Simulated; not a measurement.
# ZnSe (Stilleite, F-43m): free strain along [001] against strain, fitted and tested on a withheld row

System: ZnSe (Stilleite, F-43m), 1 Zn and 1 Se in the cell. From the study “ZnSe (Stilleite, F-43m) under biaxial strain in the (001) plane”.

Method: DFT LDA, scalar-relativistic, plane waves, PAW; PAW set soft_1. Settings shared by all rows: cutoff 420 eV. The PAW files were made for PBE; the program adapts parts of them to the functional of the run, but their partial waves stay those of PBE, an approximation that was not tested in this session. Only the zone centre was solved, so an instability at another wavevector cannot show here.

Stress is positive in compression; energies are extrapolated to zero smearing, and E0 is that at rest; the axis is the normal of the plane; the edges not held and the atoms are relaxed in each cell.

Results; the value marked ? is withheld:

```
strain (%)  free strain along [001] (%)
        -4                        4.698
        -3                        3.543
        -2                        2.374
        -1                        1.192
         0                        0.000
         1                            ?
         2                       -2.463
         3                       -3.724
         4                       -5.010
```

**Question.** What free strain along [001] should the row at strain = 1 % hold? Fit a suitable law to the other rows.

**Law.** A free edge answers a strain in proportion at first, so a cubic holds the ratio and its change. In symbols, y = c0 + c1 x + c2 x² + c3 x³, both in %, with free strain along [001] in %.

**Fit.** Least squares on 8 rows gives c0 = -0.0047136, c1 = -1.20772, c2 = -0.0094978 and c3 = -3.6478e-4.

| strain (%) | computed | fit | computed − fit |
| --- | --- | --- | --- |
| -4 | 4.698 | 4.6975 | 0.0005 |
| -3 | 3.543 | 3.5428 | 0.0002 |
| -2 | 2.374 | 2.3757 | -0.0017 |
| -1 | 1.192 | 1.1939 | -0.0019 |
| 0 | 0.000 | -0.0047 | 0.0047 |
| 2 | -2.463 | -2.4611 | -0.0019 |
| 3 | -3.724 | -3.7232 | -0.0008 |
| 4 | -5.010 | -5.0109 | 0.0009 |

At zero strain the ratio is −c1 = 1.21, which for a (001) plane of a cubic crystal is 2 C12/C11.

**Prediction.** At strain = 1 % the law predicts -1.2223 %. The computed value is -1.226 %, 0.0037 below the prediction (0.3 % of it). The row lies between fitted rows, so this is an interpolation. The miss is 1.8 times the rms residual of the fit, 0.0021.

Measured cost of this study's runs, whether or not they are used above (LDA, ZnSe, 2 atoms, cutoff 420 eV), all on 4 threads of Arm Neoverse V2, shared host:

| run | k-mesh | runs | wall time |
| --- | --- | --- | --- |
| cell relaxation | 8×8×8 | 1 | 3.3 s |
| cell relaxation | 12×12×12 | 9 | 3.2 to 12 s each |
| DFPT phonons | 12×12×12 | 9 | 46 s to 2.9 min each |

[Logs are printed without paths, hosts, clocks, repeated set-up lines and the standing remarks that a program may print on its own settings, such as how far it seeks lower states.]

[Hosts, paths, dates, database ids (printed as entryN), source tags and the programs' standing remarks are cut or masked in the printed files.]
